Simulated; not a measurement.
# SiO2 (P3_121): the host for defect calculations, part 2 of 2

Aim: the runs on the perfect crystal SiO2 (P3_121) that a defect calculation needs first.

Plane-wave PAW DFT, PBEsol; relaxation of the defect-free supercell in its symmetry; PAW set soft_1 (the session's first sound run).

So far: Set-up; Defect free supercell relaxed in its symmetry.

## Step 3: Defect free supercell relaxed from displaced atoms

This step: plane-wave PAW DFT, PBEsol; relaxation of the defect-free supercell from random displacements, a test of the host's stability; PAW set soft_1.

pristine.rattled/input.yaml reads:

```yaml
crystal:
  lattice:
    - [-2.4742015218, 4.2854427439, 5.4413215853]
    - [4.9484030435, 0.0, 5.4413215853]
    - [4.9484030435, 8.5708854877, 0.0]
  atoms:
    - { symbol: Si, position: [0.0, 0.0, 0.2648580207] }
    - { symbol: Si, position: [0.5, 0.5, 0.0148580206] }
    - { symbol: Si, position: [0.0684753127, 0.598191354, 0.200904323] }
    - { symbol: Si, position: [0.5684753127, 0.098191354, 0.450904323] }
    - { symbol: Si, position: [0.4315246873, 0.901808646, 0.2842376564] }
    - { symbol: Si, position: [0.9315246873, 0.401808646, 0.0342376564] }
    - { symbol: O, position: [0.4653950339, 0.3199925218, 0.4735454913] }
    - { symbol: O, position: [0.9653950339, 0.8199925218, 0.2235454913] }
    - { symbol: O, position: [0.1929021967, 0.9258186923, 0.3308476456] }
    - { symbol: O, position: [0.6929021967, 0.4258186923, 0.0808476456] }
    - { symbol: O, position: [0.0197841029, 0.4322701194, 0.3565661963] }
    - { symbol: O, position: [0.5197841029, 0.9322701194, 0.1065661964] }
    - { symbol: O, position: [0.0346049661, 0.1800074782, 0.1162392691] }
    - { symbol: O, position: [0.5346049661, 0.6800074782, 0.3662392691] }
    - { symbol: O, position: [0.4802158971, 0.0677298806, 0.3325933075] }
    - { symbol: O, position: [0.9802158971, 0.5677298806, 0.0825933075] }
    - { symbol: O, position: [0.3070978033, 0.5741813077, 0.1402080901] }
    - { symbol: O, position: [0.8070978033, 0.0741813077, 0.3902080901] }
    - { symbol: Si, position: [0.0, 0.0, 0.7648580206] }
    - { symbol: Si, position: [0.5, 0.5, 0.5148580206] }
    - { symbol: Si, position: [0.0684753127, 0.598191354, 0.700904323] }
    - { symbol: Si, position: [0.5684753127, 0.098191354, 0.950904323] }
    - { symbol: Si, position: [0.4315246873, 0.901808646, 0.7842376564] }
    - { symbol: Si, position: [0.9315246873, 0.401808646, 0.5342376564] }
    - { symbol: O, position: [0.4653950339, 0.3199925218, 0.9735454913] }
    - { symbol: O, position: [0.9653950339, 0.8199925218, 0.7235454913] }
    - { symbol: O, position: [0.1929021967, 0.9258186923, 0.8308476456] }
    - { symbol: O, position: [0.6929021967, 0.4258186923, 0.5808476456] }
    - { symbol: O, position: [0.0197841029, 0.4322701194, 0.8565661964] }
    - { symbol: O, position: [0.5197841029, 0.9322701194, 0.6065661964] }
    - { symbol: O, position: [0.0346049661, 0.1800074782, 0.6162392691] }
    - { symbol: O, position: [0.5346049661, 0.6800074782, 0.8662392691] }
    - { symbol: O, position: [0.4802158971, 0.0677298806, 0.8325933075] }
    - { symbol: O, position: [0.9802158971, 0.5677298806, 0.5825933075] }
    - { symbol: O, position: [0.3070978033, 0.5741813077, 0.6402080901] }
    - { symbol: O, position: [0.8070978033, 0.0741813077, 0.8902080901] }
basis:
  ecutwfc: 420
  xc_grid: 2
hamiltonian:
  xc: pbesol
  pseudopotentials: { kind: paw, paw: { folder: soft_1 }, xc_functional: pbe }
kpoints:
  mp_grid: { grid: [1, 1, 1] }
scf:
  occupations: { method: fermi_dirac, width: 0.01 }
  max_iter: 100
  lower_state_search: "off"
output:
  forces: true
relax:
  f_tol: 0.015
  max_steps: 120
  random_displacement: { amplitude: 0.06, seed: 1828 }
checkpoint:
  write: "../pristine.rattled.run"
  compress: false
  write_wavefunctions: false
  write_every: 100000
```

On the command line:

```bash
$ dft run input.yaml --threads 8 --pin off --max-ram 18841MiB --backend cpu --events-out ev --progress --plain --runs-dir out
```

Numbers of over 12 decimals in the logs are rounded to 6 here.

The log of the run:

```text
[...]
Crystal: 36 atoms, lattice volume = 461.557 Å³
Basis set: ecut = 420 eV, 8991 PW (Γ), exchange–correlation on 100×100×144 points (8 copies of the dense FFT grid, shifted against one another)
Bands: 132, of which v1, the nominal top of the filled ones, is band 96 counted from 1 (95 counted from 0)
Symmetry: 1 space group operations
k-points: 1
[...]
SCF iter   1: F=—  HF=-20974.916002 eV  |F-HF|=—  |Δ(HF+E_count)|=         —  Δρ=1.23e-1  dr2=6.37e1  ethr=3.10e-3  ⟨swp⟩=6.0  Hψ=590  notcnv=0  defer=12
[...]
SCF iter   9: F=-20957.050133 eV  HF=-20957.050133 eV  |F-HF|=6.32e-8  |Δ(HF+E_count)|=   1.44e-5  Δρ=1.45e-5  dr2=7.01e-7  ethr=2.93e-9  ⟨swp⟩=5.0  Hψ=491  notcnv=0
SCF 1 converged in 9 iterations: F = -20957.050133 eV  dr2 = 7.01e-7
[...]
relax step   1: F+E_penalty+E_count = -20957.05013261 eV  Δ(F+E_penalty+E_count) = +0.000e0 eV  max|allowed force component| = 4.730e0 eV/Å  Δτ_max = 0.0000 Å  (9 SCF iters, dr2 threshold 5.63e-6 eV, accepted)
[...]
relax step   2: F+E_penalty+E_count = -20958.36345438 eV  Δ(F+E_penalty+E_count) = -1.313e0 eV  max|allowed force component| = 2.632e0 eV/Å  Δτ_max = 0.0512 Å  (6 SCF iters, dr2 threshold 1.00e-4 eV, accepted)
relax step   3: F+E_penalty+E_count = -20959.33427514 eV  Δ(F+E_penalty+E_count) = -9.708e-1 eV  max|allowed force component| = 7.136e-2 eV/Å  Δτ_max = 0.0744 Å  (6 SCF iters, dr2 threshold 1.00e-4 eV, accepted)
relax step   4: F+E_penalty+E_count = -20959.19725766 eV  Δ(F+E_penalty+E_count) = +1.370e-1 eV  max|allowed force component| = 3.850e-1 eV/Å  Δτ_max = 0.1245 Å  (8 SCF iters, dr2 threshold 3.18e-7 eV, rejected (line search))
relax step   5: F+E_penalty+E_count = -20959.33746041 eV  Δ(F+E_penalty+E_count) = -3.185e-3 eV  max|allowed force component| = 4.282e-2 eV/Å  Δτ_max = 0.0200 Å  (9 SCF iters, accepted)
relax step   6: F+E_penalty+E_count = -20959.33803964 eV  Δ(F+E_penalty+E_count) = -5.792e-4 eV  max|allowed force component| = 1.909e-2 eV/Å  Δτ_max = 0.0303 Å  (7 SCF iters, accepted)
relax step   7: F+E_penalty+E_count = -20959.33813030 eV  Δ(F+E_penalty+E_count) = -9.066e-5 eV  max|allowed force component| = 1.732e-2 eV/Å  Δτ_max = 0.0127 Å  (6 SCF iters, accepted)
SCF iter   1: F=—  HF=-20959.337821 eV  |F-HF|=—  |Δ(HF+E_count)|=         —  Δρ=3.80e-4  dr2=4.64e-4  ethr=2.26e-6  ⟨swp⟩=3.0  Hψ=263  notcnv=0  defer=32
[...]
SCF iter   6: F=-20959.338283 eV  HF=-20959.338283 eV  |F-HF|=1.69e-9  |Δ(HF+E_count)|=   7.57e-9  Δρ=2.15e-6  dr2=1.80e-8  ethr=5.21e-11  ⟨swp⟩=4.0  Hψ=400  notcnv=0
SCF 8 converged in 6 iterations: F = -20959.338283 eV  dr2 = 1.80e-8
relax step   8: F+E_penalty+E_count = -20959.33828260 eV  Δ(F+E_penalty+E_count) = -1.523e-4 eV  max|allowed force component| = 1.178e-2 eV/Å  Δτ_max = 0.0047 Å  (6 SCF iters, accepted)
SCF converged after 6 iterations
Free energy (F): -20959.338283 eV
[...]
Internal energy: -20959.338283 eV  (E = F + TS)
E sigma→0 (E₀):  -20959.338283 eV
Fermi energy:    5.038574 eV
[...]
--- Forces (eV/Å), atoms counted from 1 ---
  atom   1  Si    -0.00238864    -0.00256805    -0.00270326
  atom   2  Si     0.00687725    -0.00194565    -0.00251414
  atom   3  Si    -0.00236371     0.00323330     0.00551850
  atom   4  Si     0.00169091    -0.00448850     0.00255400
  atom   5  Si     0.00202053     0.00596805     0.00173453
  atom   6  Si    -0.00494283     0.00254427    -0.00018534
  atom   7  O     -0.00681213     0.00063534    -0.00234033
  atom   8  O      0.01178071    -0.00052914     0.00710108
  atom   9  O     -0.00493162     0.00394848     0.00266674
  atom  10  O      0.00199217    -0.00034165     0.00010566
  atom  11  O     -0.00073379     0.00525990    -0.00240241
  atom  12  O     -0.00135851    -0.00455227     0.00225124
  atom  13  O      0.00060752    -0.00263599     0.00167726
  atom  14  O      0.00146520    -0.00137498     0.00339398
  atom  15  O     -0.00061897    -0.00385945    -0.00591232
  atom  16  O     -0.00019071    -0.00192087    -0.00132309
  atom  17  O     -0.00366760    -0.00067028     0.00188211
  atom  18  O      0.00162197    -0.00200976    -0.00238277
  atom  19  Si    -0.00243354     0.00026100    -0.00136259
  atom  20  Si     0.00541735    -0.00163008    -0.00423195
  atom  21  Si    -0.00244833     0.00064380     0.00665424
  atom  22  Si     0.00467932    -0.00164898    -0.00299912
  atom  23  Si     0.00376555     0.00039678     0.00002203
  atom  24  Si    -0.00462794     0.00137139     0.00500911
  atom  25  O     -0.00275573    -0.00141687    -0.00240956
  atom  26  O      0.00360558    -0.00013510     0.00083551
  atom  27  O     -0.00144857     0.00059690     0.00102443
  atom  28  O      0.00572949    -0.00291322    -0.00376685
  atom  29  O     -0.00218332    -0.00096891     0.00092258
  atom  30  O      0.00031364     0.00185849    -0.00058963
  atom  31  O     -0.00113525     0.00065044    -0.00120685
  atom  32  O     -0.00209271     0.00506891    -0.00441996
  atom  33  O     -0.00144468     0.00131468    -0.00244641
  atom  34  O     -0.00203402     0.00169555     0.00076846
  atom  35  O      0.00306768    -0.00099852    -0.00430559
  atom  36  O     -0.00406023     0.00115510     0.00338924
  max |Σ_I F_I| component: 3.80e-5 eV/Å
--- Relaxed structure (8 steps of the walk, 7 accepted, 0 SCFs on fresh bases) ---
  F+E_penalty+E_count = -20959.33828260 eV   max|allowed force component| = 1.178e-2 eV/Å
  atoms:
    - { symbol: Si, position: [0.000242, -0.000740, 0.265418] }
    - { symbol: Si, position: [0.500223, 0.499268, 0.015352] }
    - { symbol: Si, position: [0.069429, 0.597328, 0.201768] }
    - { symbol: Si, position: [0.569598, 0.097226, 0.451774] }
    - { symbol: Si, position: [0.432548, 0.900836, 0.284697] }
    - { symbol: Si, position: [0.932402, 0.400939, 0.034790] }
    - { symbol: O, position: [0.464908, 0.317835, 0.476272] }
    - { symbol: O, position: [0.965048, 0.817893, 0.226333] }
    - { symbol: O, position: [0.194264, 0.924721, 0.329842] }
    - { symbol: O, position: [0.694190, 0.424541, 0.079861] }
    - { symbol: O, position: [0.022739, 0.430946, 0.357386] }
    - { symbol: O, position: [0.522815, 0.930868, 0.107318] }
    - { symbol: O, position: [0.034258, 0.178357, 0.116251] }
    - { symbol: O, position: [0.534300, 0.678170, 0.366103] }
    - { symbol: O, position: [0.480991, 0.066317, 0.333810] }
    - { symbol: O, position: [0.980474, 0.566592, 0.083935] }
    - { symbol: O, position: [0.307827, 0.575573, 0.140382] }
    - { symbol: O, position: [0.807998, 0.075568, 0.390527] }
    - { symbol: Si, position: [0.000233, -0.000700, 0.765364] }
    - { symbol: Si, position: [0.500211, 0.499149, 0.515309] }
    - { symbol: Si, position: [0.069404, 0.597331, 0.701760] }
    - { symbol: Si, position: [0.569497, 0.097351, 0.951717] }
    - { symbol: Si, position: [0.432486, 0.900942, 0.784730] }
    - { symbol: Si, position: [0.932380, 0.400930, 0.534768] }
    - { symbol: O, position: [0.465008, 0.317956, 0.976255] }
    - { symbol: O, position: [0.965068, 0.817963, 0.726250] }
    - { symbol: O, position: [0.194233, 0.924638, 0.829845] }
    - { symbol: O, position: [0.694205, 0.424419, 0.579796] }
    - { symbol: O, position: [0.022762, 0.430957, 0.857414] }
    - { symbol: O, position: [0.522826, 0.930807, 0.607365] }
    - { symbol: O, position: [0.034349, 0.178411, 0.616218] }
    - { symbol: O, position: [0.534351, 0.678400, 0.866203] }
    - { symbol: O, position: [0.480616, 0.066641, 0.833809] }
    - { symbol: O, position: [0.980267, 0.566637, 0.583991] }
    - { symbol: O, position: [0.307828, 0.575543, 0.640297] }
    - { symbol: O, position: [0.807868, 0.075624, 0.890393] }
```

The job ended after 5.2 s (8 threads of Arm Neoverse V2, shared host; peak memory 0.53 GiB).

Step by step:

| step | energy less that of the first step (eV) | largest force component (eV/Å) |
| --- | --- | --- |
| 1 | 0.0000 | 4.7304 |
| 2 | -1.3133 | 2.6323 |
| 3 | -2.2841 | 0.0714 |
| 4 | -2.1471 | 0.3850 |
| 5 | -2.2873 | 0.0428 |
| 6 | -2.2879 | 0.0191 |
| 7 | -2.2880 | 0.0173 |
| 8 | -2.2882 | 0.0118 |

Relaxation step 4 was tried and not accepted.

The atoms that moved most (Å, from the sites as typed, ahead of the random displacement, the mean shift of all atoms taken out):

| atom | dx | dy | dz | length |
| --- | --- | --- | --- | --- |
| O8 | 0.008 | 0.014 | -0.012 | 0.020 |
| O7 | 0.008 | 0.012 | -0.013 | 0.020 |
| O25 | 0.008 | 0.013 | -0.012 | 0.019 |
| O26 | 0.008 | 0.013 | -0.012 | 0.019 |
| O28 | -0.012 | -0.012 | 0.001 | 0.017 |
| O18 | 0.010 | -0.002 | 0.013 | 0.017 |
| O36 | 0.010 | -0.004 | 0.013 | 0.017 |
| O14 | -0.006 | -0.011 | -0.011 | 0.016 |

The relaxed structure:

```xyz
36
Lattice="-2.4742 4.2854 5.4413 4.9484 0.0000 5.4413 4.9484 8.5709 0.0000" Properties=species:S:1:pos:R:3 pbc="T T T"
Si    1.3091    2.2759   -0.0027
Si    1.3089    2.2753    5.4386
Si    3.7825    2.0269    3.6280
Si    1.3074    6.3131    3.6284
Si    4.7963    4.2938    7.2554
Si   -0.1508    4.2939    7.2551
O     2.7793    6.0744    4.2592
O     2.7795    6.0755    9.7016
O     5.7274    3.6595    6.0888
O     0.7784    3.6594    6.0874
O     3.8447    3.1606    2.4686
O     3.8438    3.1603    7.9100
O     1.3731    1.1432    1.1569
O     3.8455    5.4275    6.5974
O     0.7899    4.9223    2.9781
O     0.7932    4.9212    8.4181
O     2.7812    2.5224    4.8069
O     0.3073    6.8098    4.8078
Si    3.7833    6.5608   -0.0025
Si    3.7823    6.5603    5.4378
Si    6.2567    6.3121    3.6279
Si    3.7822   10.5976    3.6285
Si    7.2713    8.5792    7.2556
Si    2.3233    8.5791    7.2550
O     5.2538   10.3601    4.2604
O     5.2536   10.3603    9.7020
O     8.2013    7.9449    6.0881
O     3.2517    7.9443    6.0868
O     6.3191    7.4463    2.4688
O     6.3179    7.4462    7.9097
O     3.8472    5.4287    1.1577
O     6.3212    9.7141    6.5990
O     3.2666    9.2061    2.9778
O     3.2684    9.2062    8.4172
O     5.2548    6.8071    4.8067
O     2.7814   11.0935    4.8074
```

The relaxation ends 64 meV an atom lower than the displaced start, with a largest force component of 0.012 eV/Å.

## Step 4: Host on a dense mesh

This step: plane-wave PAW DFT, PBEsol; single point of the defect-free host, a test of the k-point sampling; PAW set soft_1.

System of this step: SiO2 (P3_121). It takes space group P3_121 (No. 152, trigonal). Conventional cell: a = 4.948 Å, b = 4.948 Å, c = 5.441 Å, α = 90.00°, β = 90.00°, γ = 120.00°. Si has 4 O at 1.62 Å nearest. Nearest to O lie 2 Si at 1.62 Å. Farther neighbours and most contacts between anions are not listed.

dense/input.yaml reads:

```yaml
crystal:
  lattice:
    - [4.9484030435, 0.0, 0.0]
    - [-2.4742015218, 4.2854427439, 0.0]
    - [0.0, 0.0, 5.4413215853]
  atoms:
    - { symbol: Si, position: [0.5297160413, 0.5297160413, 0.0] }
    - { symbol: Si, position: [0.0, 0.4702839587, 0.6666666667] }
    - { symbol: Si, position: [0.4702839587, 0.0, 0.3333333333] }
    - { symbol: O, position: [0.2670835044, 0.4124860165, 0.7853875556] }
    - { symbol: O, position: [0.5875139835, 0.8545974879, 0.118720889] }
    - { symbol: O, position: [0.1454025121, 0.7329164956, 0.4520542223] }
    - { symbol: O, position: [0.4124860165, 0.2670835044, 0.2146124444] }
    - { symbol: O, position: [0.7329164956, 0.1454025121, 0.5479457777] }
    - { symbol: O, position: [0.8545974879, 0.5875139835, 0.881279111] }
basis:
  ecutwfc: 420
  xc_grid: 2
hamiltonian:
  xc: pbesol
  pseudopotentials: { kind: paw, paw: { folder: soft_1 }, xc_functional: pbe }
kpoints:
  mp_grid: { grid: [7, 7, 5] }
scf:
  occupations: { method: fermi_dirac, width: 0.01 }
  max_iter: 100
  lower_state_search: "off"
checkpoint:
  write: "../dense.run"
  compress: false
  write_wavefunctions: false
  write_every: 100000
```

The log of the run:

```text
[...]
Crystal: 9 atoms, lattice volume = 115.389 Å³
Basis set: ecut = 420 eV, 2221 PW (Γ), exchange–correlation on 72×72×80 points (8 copies of the dense FFT grid, shifted against one another)
Bands: 33, of which v1, the nominal top of the filled ones, is band 24 counted from 1 (23 counted from 0)
Symmetry: 6 space group operations
[...]
k-points: 32 of 245 (time reversal used)
[...]
SCF iter   1: F=—  HF=-5244.196284 eV  |F-HF|=—  |Δ(HF+E_count)|=         —  Δρ=1.22e-1  dr2=1.55e1  ethr=3.10e-3  ⟨swp⟩=7.0  Hψ=5513  notcnv=0
[...]
SCF iter   5: F=—  HF=-5239.876697 eV  |F-HF|=—  |Δ(HF+E_count)|=   4.70e-3  Δρ=3.56e-4  dr2=1.91e-4  ethr=5.24e-6  ⟨swp⟩=3.3  Hψ=2062  notcnv=0  defer=45
automatic band count: iteration 5 solves 32 bands in place of 33: the levels show a gap, and the empty bands left out lie too high to hold charge; the band table lists the bands solved (type scf.n_extra_bands for more)
SCF iter   6: F=—  HF=-5239.876978 eV  |F-HF|=—  |Δ(HF+E_count)|=   2.80e-4  Δρ=8.96e-5  dr2=1.41e-5  ethr=3.97e-7  ⟨swp⟩=2.2  Hψ=1818  notcnv=0  defer=45
[...]
SCF iter   8: F=-5239.876986 eV  HF=-5239.876986 eV  |F-HF|=1.34e-8  |Δ(HF+E_count)|=   7.15e-7  Δρ=3.06e-6  dr2=1.18e-8  ethr=2.08e-10  ⟨swp⟩=3.0  Hψ=2488  notcnv=0
SCF 1 converged in 8 iterations: F = -5239.876986 eV  dr2 = 1.18e-8
[...]
SCF converged after 8 iterations
Free energy (F): -5239.876986 eV
[...]
Internal energy: -5239.876986 eV  (E = F + TS)
E sigma→0 (E₀):  -5239.876986 eV
Fermi energy:    5.114849 eV
[...]
```

It took 1.3 s on 8 threads; peak memory 0.47 GiB.

## Step 5: Defect free supercell at the zone centre

The supercell is run at the zone centre, to see how far that sampling misses the dense mesh.

System of this step: SiO2 (P3_121). Symmetry: P3_121, No. 152, trigonal system. The conventional cell has a = 4.948 Å, b = 4.948 Å, c = 5.441 Å, α = 90.00°, β = 90.00°, γ = 120.00°. Nearest to Si lie 4 O at 1.62 Å. Si has 4 O at 1.62 Å nearest. Nearest to O lie 2 Si at 1.62 Å. O has 2 Si at 1.62 Å nearest. Farther neighbours and most contacts between anions are not listed.

pristine.sampling_gamma/input.yaml, as its differences from pristine.rattled/input.yaml of step 3:

```diff
@@ -54,10 +54,4 @@
   lower_state_search: "off"
-output:
-  forces: true
-relax:
-  f_tol: 0.015
-  max_steps: 120
-  random_displacement: { amplitude: 0.06, seed: 1828 }
 checkpoint:
-  write: "../pristine.rattled.run"
+  write: "../pristine.sampling_gamma.run"
   compress: false
```

The log of the run:

```text
[...]
Crystal: 36 atoms, lattice volume = 461.557 Å³
Basis set: ecut = 420 eV, 8991 PW (Γ), exchange–correlation on 100×100×144 points (8 copies of the dense FFT grid, shifted against one another)
Bands: 132, of which v1, the nominal top of the filled ones, is band 96 counted from 1 (95 counted from 0)
Symmetry: 4 space group operations
[...]
k-points: 1
[...]
SCF iter   1: F=—  HF=-20976.660508 eV  |F-HF|=—  |Δ(HF+E_count)|=         —  Δρ=1.22e-1  dr2=6.22e1  ethr=3.10e-3  ⟨swp⟩=6.0  Hψ=591  notcnv=0  defer=8
[...]
SCF iter  10: F=-20959.332272 eV  HF=-20959.332272 eV  |F-HF|=6.26e-10  |Δ(HF+E_count)|=   4.36e-8  Δρ=1.80e-6  dr2=1.18e-8  ethr=5.21e-11  ⟨swp⟩=3.0  Hψ=283  notcnv=0
SCF 1 converged in 10 iterations: F = -20959.332272 eV  dr2 = 1.18e-8
[...]
SCF converged after 10 iterations
Free energy (F): -20959.332272 eV
[...]
Internal energy: -20959.332272 eV  (E = F + TS)
E sigma→0 (E₀):  -20959.332272 eV
Fermi energy:    5.038533 eV
[...]
```

It took 0.82 s on 8 threads; peak memory 0.51 GiB; 4.7 s of CPU time.

## Step 6: Outcome

* supercell relaxed in its symmetry less the displaced and relaxed one: 0.000 eV
* energy an atom at the zone centre alone less that on the dense mesh: 0.005 eV

What this shows: Step 2: First to last step the energy falls by 0.006 eV; the largest move, 0.019 Å, is that of O26 and 3 other atoms alike. Step 3: The energy fell by 2.288 eV from the randomly displaced start; against the sites as typed, O8 ends farthest off, by 0.02 Å, once the mean shift is taken out. The displaced cell ends within 0.01 eV of the symmetric one relaxed in its symmetry, so no lower structure shows in this supercell. All at zero temperature.

[Logs are printed without paths, hosts, clocks, repeated set-up lines and the standing remarks that a program may print on its own settings, such as how far it seeks lower states.]

[Hosts, paths, dates, database ids (printed as entryN), source tags and the programs' standing remarks are cut or masked in the printed files.]

[Runs of the host that timed out are not shown.]

[For some hosts the program warned that the k-mesh of the response run may be too coarse for force constants and the static dielectric constant; such warnings are not always shown.]
